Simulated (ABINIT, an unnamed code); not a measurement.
# A GW chain in ABINIT: Be3N2 (P6_3/mmc), part 2 of 3

Wanted: ground state, empty states, screening and self-energy for Be3N2 (P6_3/mmc).

ABINIT 10.8.3; PBEsol and many-body steps on it, plane waves. Known limits of the many-body steps: not at the basis limit; coarse k mesh.

So far. Step 2 (Ground state): The gap is indirect, with the least direct gap 1.31 eV higher.

## 3. Bands along the symmetry lines

Level of this step: DFT, PBEsol, plane waves, norm-conserving pseudopotentials (ABINIT).

Levels along a band path, at the cheap level, show where the edges lie and whether the meshes to come will hold them.

File run.abi:

```
acell 3*1.0 Angstrom
rprim 
  2.841679226310 0.000000000023 0.000000000000
  -1.420839613175 2.460966399380 0.000000000000
  0.000000000000 0.000000000000 9.746841010000
ntypat 2
znucl 4 7
natom 10
typat 1 1 1 1 1 1 2 2 2 2
xred 
  0.333333333333 0.666666666667 0.078485970000
  0.666666666667 0.333333333333 0.578485970000
  0.666666666667 0.333333333333 0.921514030000
  0.333333333333 0.666666666667 0.421514030000
  0.000000000000 0.000000000000 0.250000000000
  0.000000000000 0.000000000000 0.750000000000
  0.000000000000 0.000000000000 0.000000000000
  0.000000000000 0.000000000000 0.500000000000
  0.333333333333 0.666666666667 0.250000000000
  0.666666666667 0.333333333333 0.750000000000
pp_dirpath "pseudos"
pseudos "Be.upf, N.upf"
ecut 38
iscf -2
irdden 1
kptopt 0
nkpt 39
kpt 
  0.00000000 0.00000000 0.00000000
  0.12500000 0.00000000 0.00000000
  0.25000000 0.00000000 0.00000000
  0.37500000 0.00000000 0.00000000
  0.50000000 0.00000000 0.00000000
  0.45833333 0.08333333 0.00000000
  0.41666666 0.16666666 0.00000000
  0.37500000 0.25000000 0.00000000
  0.33333333 0.33333333 0.00000000
  0.25000000 0.25000000 0.00000000
  0.16666666 0.16666666 0.00000000
  0.08333333 0.08333333 0.00000000
  0.00000000 0.00000000 0.00000000
  0.00000000 0.00000000 0.12500000
  0.00000000 0.00000000 0.25000000
  0.00000000 0.00000000 0.37500000
  0.00000000 0.00000000 0.50000000
  0.12500000 0.00000000 0.50000000
  0.25000000 0.00000000 0.50000000
  0.37500000 0.00000000 0.50000000
  0.50000000 0.00000000 0.50000000
  0.45833333 0.08333333 0.50000000
  0.41666666 0.16666666 0.50000000
  0.37500000 0.25000000 0.50000000
  0.33333333 0.33333333 0.50000000
  0.25000000 0.25000000 0.50000000
  0.16666666 0.16666666 0.50000000
  0.08333333 0.08333333 0.50000000
  0.00000000 0.00000000 0.50000000
  0.50000000 0.00000000 0.50000000
  0.50000000 0.00000000 0.37500000
  0.50000000 0.00000000 0.25000000
  0.50000000 0.00000000 0.12500000
  0.50000000 -0.00000000 0.00000000
  0.33333333 0.33333333 0.50000000
  0.33333333 0.33333333 0.37500000
  0.33333333 0.33333333 0.25000000
  0.33333333 0.33333333 0.12500000
  0.33333333 0.33333333 0.00000000
istwfk *1
nband 29
nbdbuf 2
tolwfr 1e-08
nstep 40
prtwf 0
prtvol 0
indata_prefix "in"
outdata_prefix "out"
tmpdata_prefix "tmp"
```

The run is started by

```bash
OMP_NUM_THREADS=1 mpirun -n 4 abinit run.abi > log
```

Numbers of over 12 decimals in the logs are rounded to 6 here.

What it wrote:

```text
.Version 10.8.3 of ABINIT. v10.8.2 released Aug 2026.

 Symmetries : space group P6_3/m m c (#194); Bravais hP (primitive hexag.)
[... echo of the input left out ...]
== DATASET  1 ==================================================================
-   mpi_nproc: 4, omp_nthreads: 1 (-1 if OMP is not activated)

--- !DatasetInfo
iteration_state: {dtset: 1, }
dimensions: {natom: 10, nkpt: 39, mband: 29, nsppol: 1, nspinor: 1, nspden: 1, mpw: 5187, }
cutoff_energies: {ecut:  38.0, pawecutdg:  -1.0, }
electrons: {nelect:   4.40000000E+01, charge:   0.00000000E+00, occopt:   1.00000000E+00, tsmear:   1.00000000E-02, }

 Real(R)+Recip(G) space primitive vectors, cartesian coordinates (Bohr,Bohr^-1):
 R(1)=  5.3699955  0.0000000  0.0000000  G(1)=  0.1862199  0.1075141  0.0000000
 R(2)= -2.6849977  4.6505525  0.0000000  G(2)=  0.0000000  0.2150282  0.0000000
 R(3)=  0.0000000  0.0000000 18.4188601  G(3)=  0.0000000  0.0000000  0.0542922
 Unit cell volume ucvol=  4.5998241E+02 bohr^3
 Angles (23,13,12)=  9.00000000E+01  9.00000000E+01  1.20000000E+02 degrees

 getcut: wavevector=  0.0000  0.0000  0.0000  ngfft=  30  30 108
         ecut(hartree)=     38.000   => boxcut(ratio)=   2.01471

--- Pseudopotential description ------------------------------------------------
- Be Generated using ONCVPSP code by D. R. Hamann
-  4.00000   4.00000  180301                  znucl, zion, pspdat
12 -116133 1 -1 1358                          pspcod,pspxc,lmax,lloc,mmax
     nproj     2     2
  pspatm : epsatm=    3.86291605
         --- l  ekb(1:nproj) -->
             0   -7.966826   -2.672546
             1   -3.431835   -0.651830
 pspatm: atomic psp has been read  and splines computed

- N Generated using ONCVPSP code by D. R. Hamann
-  7.00000   5.00000  180301                  znucl, zion, pspdat
12 -116133 1 -1 1058                          pspcod,pspxc,lmax,lloc,mmax
     nproj     2     2
  pspatm : epsatm=    5.26508482
         --- l  ekb(1:nproj) -->
             0    7.464189    0.625868
[...]
pspatm: atomic psp has been read  and splines computed

--------------------------------------------------------------------------------

================================================================================
 prteigrs : about to open file out_EIG
 Non-SCF case, kpt    1 (  0.00000  0.00000  0.00000), residuals and eigenvalues=
  7.46E-09  3.80E-09  6.12E-09  4.09E-09  8.27E-09  8.23E-09  2.92E-09  2.06E-09
  2.29E-09  1.43E-09  4.23E-09  4.91E-09  2.64E-09  2.14E-09  4.92E-09  3.88E-09
  7.78E-09  2.28E-09  3.59E-09  9.78E-09  3.25E-09  2.80E-09  4.21E-09  7.17E-09
  5.28E-09  7.73E-09  9.79E-09  4.31E-05  7.78E-09
 -3.3805E+00 -3.3805E+00 -3.3800E+00 -3.3800E+00 -3.3345E+00 -3.3345E+00
 -3.9034E-01 -3.7109E-01 -3.4531E-01 -3.1131E-01 -7.0690E-02  1.4792E-02
  8.0769E-02  1.6651E-01  1.6651E-01  1.8018E-01  1.8018E-01  1.9206E-01
[...]
--- !ResultsGS
iteration_state: {dtset: 1, }
comment   : Summary of ground state results
lattice_vectors:
- [  5.3699955,   0.0000000,   0.0000000, ]
- [ -2.6849977,   4.6505525,   0.0000000, ]
- [  0.0000000,   0.0000000,  18.4188601, ]
lattice_lengths: [   5.37000,    5.37000,   18.41886, ]
lattice_angles: [ 90.000,  90.000, 120.000, ] # degrees, (23, 13, 12)
lattice_volume:   4.5998241E+02
convergence: {deltae:  0.000E+00, res2:  0.000E+00, residm:  9.997E-09, diffor:  0.000E+00, }
etotal    :  -1.25056710E+02
entropy   :   0.00000000E+00
fermie    :   2.09964007E-01
cartesian_stress_tensor: null
pressure_GPa: null
xred      :
- [  3.3333E-01,   6.6667E-01,   7.8486E-02, Be]
- [  6.6667E-01,   3.3333E-01,   5.7849E-01, Be]
- [  6.6667E-01,   3.3333E-01,   9.2151E-01, Be]
- [  3.3333E-01,   6.6667E-01,   4.2151E-01, Be]
- [  0.0000E+00,   0.0000E+00,   2.5000E-01, Be]
- [  0.0000E+00,   0.0000E+00,   7.5000E-01, Be]
- [  0.0000E+00,   0.0000E+00,  -1.3878E-17,  N]
- [  0.0000E+00,   0.0000E+00,   5.0000E-01,  N]
- [  3.3333E-01,   6.6667E-01,   2.5000E-01,  N]
- [  6.6667E-01,   3.3333E-01,   7.5000E-01,  N]
cartesian_forces: null
force_length_stats: {min: null, max: null, mean: null, }

 Integrated electronic density in atomic spheres:
 ------------------------------------------------
 Atom  Sphere_radius  Integrated_density
[...]
================================================================================

 ----iterations are completed or convergence reached----

 Mean square residual over all n,k,spin=   47.121E-10; max=  99.973E-10
 reduced coordinates (array xred) for   10 atoms
[...]
0.333333333333      0.666666666667      0.250000000000
       0.666666666667      0.333333333333      0.750000000000

 cartesian coordinates (angstrom) at end:
    1     -1.333e-11     1.640644     0.764990
    2      1.420840     0.820322     5.638411
    3      1.420840     0.820322     8.981851
[...]
9     -1.333e-11     1.640644     2.436710
   10      1.420840     0.820322     7.310131
 length scales=  1.889726125908  1.889726125908  1.889726125908 bohr
              =  1.000000000000  1.000000000000  1.000000000000 angstroms
 prteigrs : about to open file out_EIG
 Eigenvalues (hartree) for nkpt=  39  k points:
 kpt#   1, nband= 29, wtk=  1.00000, kpt=  0.0000  0.0000  0.0000 (reduced coord)
[...]
kpt#   2, nband= 29, wtk=  1.00000, kpt=  0.1250  0.0000  0.0000 (reduced coord)
[...]
kpt#   3, nband= 29, wtk=  1.00000, kpt=  0.2500  0.0000  0.0000 (reduced coord)
[...]
kpt#  38, nband= 29, wtk=  1.00000, kpt=  0.3333  0.3333  0.1250 (reduced coord)
[...]
0.43567    0.51004    0.51004    0.51499    0.63208
 kpt#  39, nband= 29, wtk=  1.00000, kpt=  0.3333  0.3333  0.0000 (reduced coord)
[...]
-0.27908   -0.27908   -0.02982   -0.02982   -0.01033   -0.01033    0.02332    0.05313
   0.05313    0.08542    0.08595    0.09628    0.09628    0.18859    0.40281    0.43720
   0.43720    0.50739    0.50739    0.52202    0.62425

== END DATASET(S) ==============================================================
================================================================================

 -outvars: echo values of variables after computation  --------
            nband          29
             nkpt          39
          spgroup         194
 [... the other variables as echoed above ...]

 Calculation completed.
```

Numbers from this step:

* gap: 3.248 eV
* k of the valence top: 0, 0, 0
* k of the conduction bottom: 0.5, 0, 0
* least direct gap: 4.645 eV

The gap is 3.248 eV, −0.163 eV from the run before at this level.

Electronic bands along the path, in eV, zero at the top of the highest filled band:

```tsv
point	band 19	band 20	band 21	band 22	band 23	band 24	band 25	band 26
Γ	-0.49	-0.40	0.00	0.00	6.09	7.08	7.72	8.41
halfway	-1.50	-1.45	-0.88	-0.73	5.88	6.70	7.63	7.67
M	-2.23	-2.05	-1.44	-1.40	3.25	5.05	7.30	7.48
halfway	-3.41	-2.35	-2.29	-0.82	4.11	6.45	6.93	7.61
K	-3.37	-3.09	-3.09	-0.58	5.25	6.18	6.18	8.09
halfway	-1.77	-1.67	-1.08	-1.01	5.99	7.54	7.76	7.96
Γ	-0.49	-0.40	0.00	0.00	6.09	7.08	7.72	8.41
halfway	-0.37	-0.37	-0.05	-0.05	6.32	7.01	7.78	8.51
A	-0.19	-0.19	-0.19	-0.19	6.74	6.74	8.03	8.03
halfway	-1.19	-1.19	-1.02	-1.02	6.24	6.24	7.61	7.61
L	-2.06	-2.06	-1.74	-1.74	4.41	4.41	6.93	6.93
halfway	-3.04	-3.04	-1.61	-1.61	5.27	5.27	7.53	7.53
H	-3.01	-3.01	-1.66	-1.66	5.94	5.94	6.67	6.67
halfway	-2.01	-2.01	-0.93	-0.93	6.70	6.70	7.61	7.61
A	-0.19	-0.19	-0.19	-0.19	6.74	6.74	8.03	8.03
jump to L	-2.06	-2.06	-1.74	-1.74	4.41	4.41	6.93	6.93
halfway	-2.10	-2.05	-1.70	-1.49	3.63	4.95	7.12	7.15
M	-2.23	-2.05	-1.44	-1.40	3.25	5.05	7.30	7.48
jump to H	-3.01	-3.01	-1.66	-1.66	5.94	5.94	6.67	6.67
halfway	-3.05	-3.05	-2.54	-0.91	5.66	6.05	6.05	7.84
K	-3.37	-3.09	-3.09	-0.58	5.25	6.18	6.18	8.09
```

## 4. Empty states on the mesh, 3×3×1 mesh, 247 bands

The sums over transitions need many empty states on a uniform mesh; this step solves for them.

File run.abi:

```
acell 3*1.0 Angstrom
rprim 
  2.841679226310 0.000000000023 0.000000000000
  -1.420839613175 2.460966399380 0.000000000000
  0.000000000000 0.000000000000 9.746841010000
ntypat 2
znucl 4 7
natom 10
typat 1 1 1 1 1 1 2 2 2 2
xred 
  0.333333333333 0.666666666667 0.078485970000
  0.666666666667 0.333333333333 0.578485970000
  0.666666666667 0.333333333333 0.921514030000
  0.333333333333 0.666666666667 0.421514030000
  0.000000000000 0.000000000000 0.250000000000
  0.000000000000 0.000000000000 0.750000000000
  0.000000000000 0.000000000000 0.000000000000
  0.000000000000 0.000000000000 0.500000000000
  0.333333333333 0.666666666667 0.250000000000
  0.666666666667 0.333333333333 0.750000000000
pp_dirpath "pseudos"
pseudos "Be.upf, N.upf"
ecut 38
ngkpt 3 3 1
nshiftk 1
shiftk 0 0 0
kptopt 1
chksymbreak 0
iscf -2
irdden 1
istwfk *1
nband 247
nbdbuf 22
tolwfr 1e-09
nstep 60
prtvol 0
indata_prefix "in"
outdata_prefix "out"
tmpdata_prefix "tmp"
```

What it wrote:

```text
.Version 10.8.3 of ABINIT. v10.8.2 released Aug 2026.

 Symmetries : space group P6_3/m m c (#194); Bravais hP (primitive hexag.)
[... echo of the input left out ...]
== DATASET  1 ==================================================================
-   mpi_nproc: 4, omp_nthreads: 1 (-1 if OMP is not activated)
-    --> not optimal distribution: autoparal keyword recommended in input file <--

--- !DatasetInfo
iteration_state: {dtset: 1, }
dimensions: {natom: 10, nkpt: 3, mband: 247, nsppol: 1, nspinor: 1, nspden: 1, mpw: 5169, }
cutoff_energies: {ecut:  38.0, pawecutdg:  -1.0, }
electrons: {nelect:   4.40000000E+01, charge:   0.00000000E+00, occopt:   1.00000000E+00, tsmear:   1.00000000E-02, }

 Real(R)+Recip(G) space primitive vectors, cartesian coordinates (Bohr,Bohr^-1):
 R(1)=  5.3699955  0.0000000  0.0000000  G(1)=  0.1862199  0.1075141  0.0000000
 R(2)= -2.6849977  4.6505525  0.0000000  G(2)=  0.0000000  0.2150282  0.0000000
 R(3)=  0.0000000  0.0000000 18.4188601  G(3)=  0.0000000  0.0000000  0.0542922
 Unit cell volume ucvol=  4.5998241E+02 bohr^3
 Angles (23,13,12)=  9.00000000E+01  9.00000000E+01  1.20000000E+02 degrees

 getcut: wavevector=  0.0000  0.0000  0.0000  ngfft=  30  30 108
         ecut(hartree)=     38.000   => boxcut(ratio)=   2.01471

--- Pseudopotential description ------------------------------------------------
- Be Generated using ONCVPSP code by D. R. Hamann
-  4.00000   4.00000  180301                  znucl, zion, pspdat
12 -116133 1 -1 1358                          pspcod,pspxc,lmax,lloc,mmax
     nproj     2     2
  pspatm : epsatm=    3.86291605
         --- l  ekb(1:nproj) -->
             0   -7.966826   -2.672546
             1   -3.431835   -0.651830
 pspatm: atomic psp has been read  and splines computed

- N Generated using ONCVPSP code by D. R. Hamann
-  7.00000   5.00000  180301                  znucl, zion, pspdat
12 -116133 1 -1 1058                          pspcod,pspxc,lmax,lloc,mmax
     nproj     2     2
  pspatm : epsatm=    5.26508482
         --- l  ekb(1:nproj) -->
             0    7.464189    0.625868
[...]
pspatm: atomic psp has been read  and splines computed

--------------------------------------------------------------------------------

================================================================================
 prteigrs : about to open file out_EIG
 Non-SCF case, kpt    1 (  0.00000  0.00000  0.00000), residuals and eigenvalues=
  7.39E-10  7.60E-10  7.46E-10  6.26E-10  4.75E-10  6.91E-11  4.58E-10  5.02E-10
  7.78E-10  8.08E-10  8.13E-10  3.57E-11  3.93E-11  4.02E-11  1.13E-10  9.24E-11
  8.19E-11  6.74E-11  8.53E-11  9.27E-11  7.04E-11  7.15E-11  3.35E-11  7.90E-10
[...]
1.02E-04  1.97E-04  2.53E-05  8.76E-05  1.20E-05  1.68E-03  1.35E-03
 -3.3805E+00 -3.3805E+00 -3.3800E+00 -3.3800E+00 -3.3345E+00 -3.3345E+00
 -3.9034E-01 -3.7109E-01 -3.4531E-01 -3.1131E-01 -7.0690E-02  1.4792E-02
  8.0769E-02  1.6651E-01  1.6651E-01  1.8018E-01  1.8018E-01  1.9206E-01
[...]
4.2194E+00  4.2332E+00  4.2332E+00  4.2705E+00  4.2705E+00  4.2839E+00
  4.2841E+00  4.2890E+00  4.2984E+00  4.2985E+00  4.3006E+00  4.3029E+00
  4.3460E+00
 prteigrs : prtvol=0 or 1, do not print more k-points.

--- !ResultsGS
iteration_state: {dtset: 1, }
comment   : Summary of ground state results
lattice_vectors:
- [  5.3699955,   0.0000000,   0.0000000, ]
- [ -2.6849977,   4.6505525,   0.0000000, ]
- [  0.0000000,   0.0000000,  18.4188601, ]
lattice_lengths: [   5.37000,    5.37000,   18.41886, ]
lattice_angles: [ 90.000,  90.000, 120.000, ] # degrees, (23, 13, 12)
lattice_volume:   4.5998241E+02
convergence: {deltae:  0.000E+00, res2:  0.000E+00, residm:  9.936E-10, diffor:  0.000E+00, }
etotal    :  -1.25056710E+02
entropy   :   0.00000000E+00
fermie    :   2.09964007E-01
cartesian_stress_tensor: null
pressure_GPa: null
xred      :
- [  3.3333E-01,   6.6667E-01,   7.8486E-02, Be]
- [  6.6667E-01,   3.3333E-01,   5.7849E-01, Be]
- [  6.6667E-01,   3.3333E-01,   9.2151E-01, Be]
- [  3.3333E-01,   6.6667E-01,   4.2151E-01, Be]
- [  0.0000E+00,   0.0000E+00,   2.5000E-01, Be]
- [  0.0000E+00,   0.0000E+00,   7.5000E-01, Be]
- [  0.0000E+00,   0.0000E+00,  -1.3878E-17,  N]
- [  0.0000E+00,   0.0000E+00,   5.0000E-01,  N]
- [  3.3333E-01,   6.6667E-01,   2.5000E-01,  N]
- [  6.6667E-01,   3.3333E-01,   7.5000E-01,  N]
cartesian_forces: null
force_length_stats: {min: null, max: null, mean: null, }

 Integrated electronic density in atomic spheres:
 ------------------------------------------------
 Atom  Sphere_radius  Integrated_density
[...]
================================================================================

 ----iterations are completed or convergence reached----

 Mean square residual over all n,k,spin=   31.770E-11; max=  99.356E-11
 reduced coordinates (array xred) for   10 atoms
[...]
0.333333333333      0.666666666667      0.250000000000
       0.666666666667      0.333333333333      0.750000000000

 cartesian coordinates (angstrom) at end:
    1     -1.333e-11     1.640644     0.764990
    2      1.420840     0.820322     5.638411
    3      1.420840     0.820322     8.981851
[...]
9     -1.333e-11     1.640644     2.436710
   10      1.420840     0.820322     7.310131
 length scales=  1.889726125908  1.889726125908  1.889726125908 bohr
              =  1.000000000000  1.000000000000  1.000000000000 angstroms
 prteigrs : about to open file out_EIG
 Eigenvalues (hartree) for nkpt=   3  k points:
 kpt#   1, nband=247, wtk=  0.11111, kpt=  0.0000  0.0000  0.0000 (reduced coord)
[...]
4.08115    4.10535    4.10535    4.11637    4.13646    4.13646    4.15431    4.15431
   4.18794    4.18794    4.21944    4.23318    4.23318    4.27045    4.27054    4.28392
   4.28410    4.28899    4.29836    4.29846    4.30062    4.30286    4.34596
 prteigrs : prtvol=0 or 1, do not print more k-points.

== END DATASET(S) ==============================================================
================================================================================

 -outvars: echo values of variables after computation  --------
            nband         247
             nkpt           3
          spgroup         194
 [... the other variables as echoed above ...]

 Calculation completed.
```

Numbers from this step:

```yaml
gap: 4.575 eV
k_of_the_valence_top: 0, 0, 0
k_of_the_conduction_bottom: 0.3333, 0, 0
least_direct_gap: 5.649 eV
k_points_computed: 3
lowest_point_of_the_top_converged_band_above_the_valence_top: 105.3404 eV
```

On this mesh the gap is 4.575 eV. The earlier step found 3.410 eV, so this mesh misses an edge.

(Part 2 of 3 ends here.)

[Paths, hosts, dates, memory and timing lines, banners, echoed tables and standing remarks are left out of the program output.]

[Logs are printed without paths, hosts, clocks, repeated set-up lines and the standing remarks that a program may print on its own settings, such as how far it seeks lower states.]

[Runs of the session that timed out or met a known fault of the program may be left out.]

[Hosts, paths, dates, database ids (printed as entryN), source tags and the programs' standing remarks are cut or masked in the printed files.]

[G0W0 gaps are taken among the corrected bands and points alone; a level outside them can change the order at an edge.]

[Where the unnamed code stands beside ABINIT at settings called matched, ABINIT's density can come from a denser mesh and the files from another edition; pairs whose starting gaps differed by over 0.03 eV were left out, so agreement reads better than it is.]
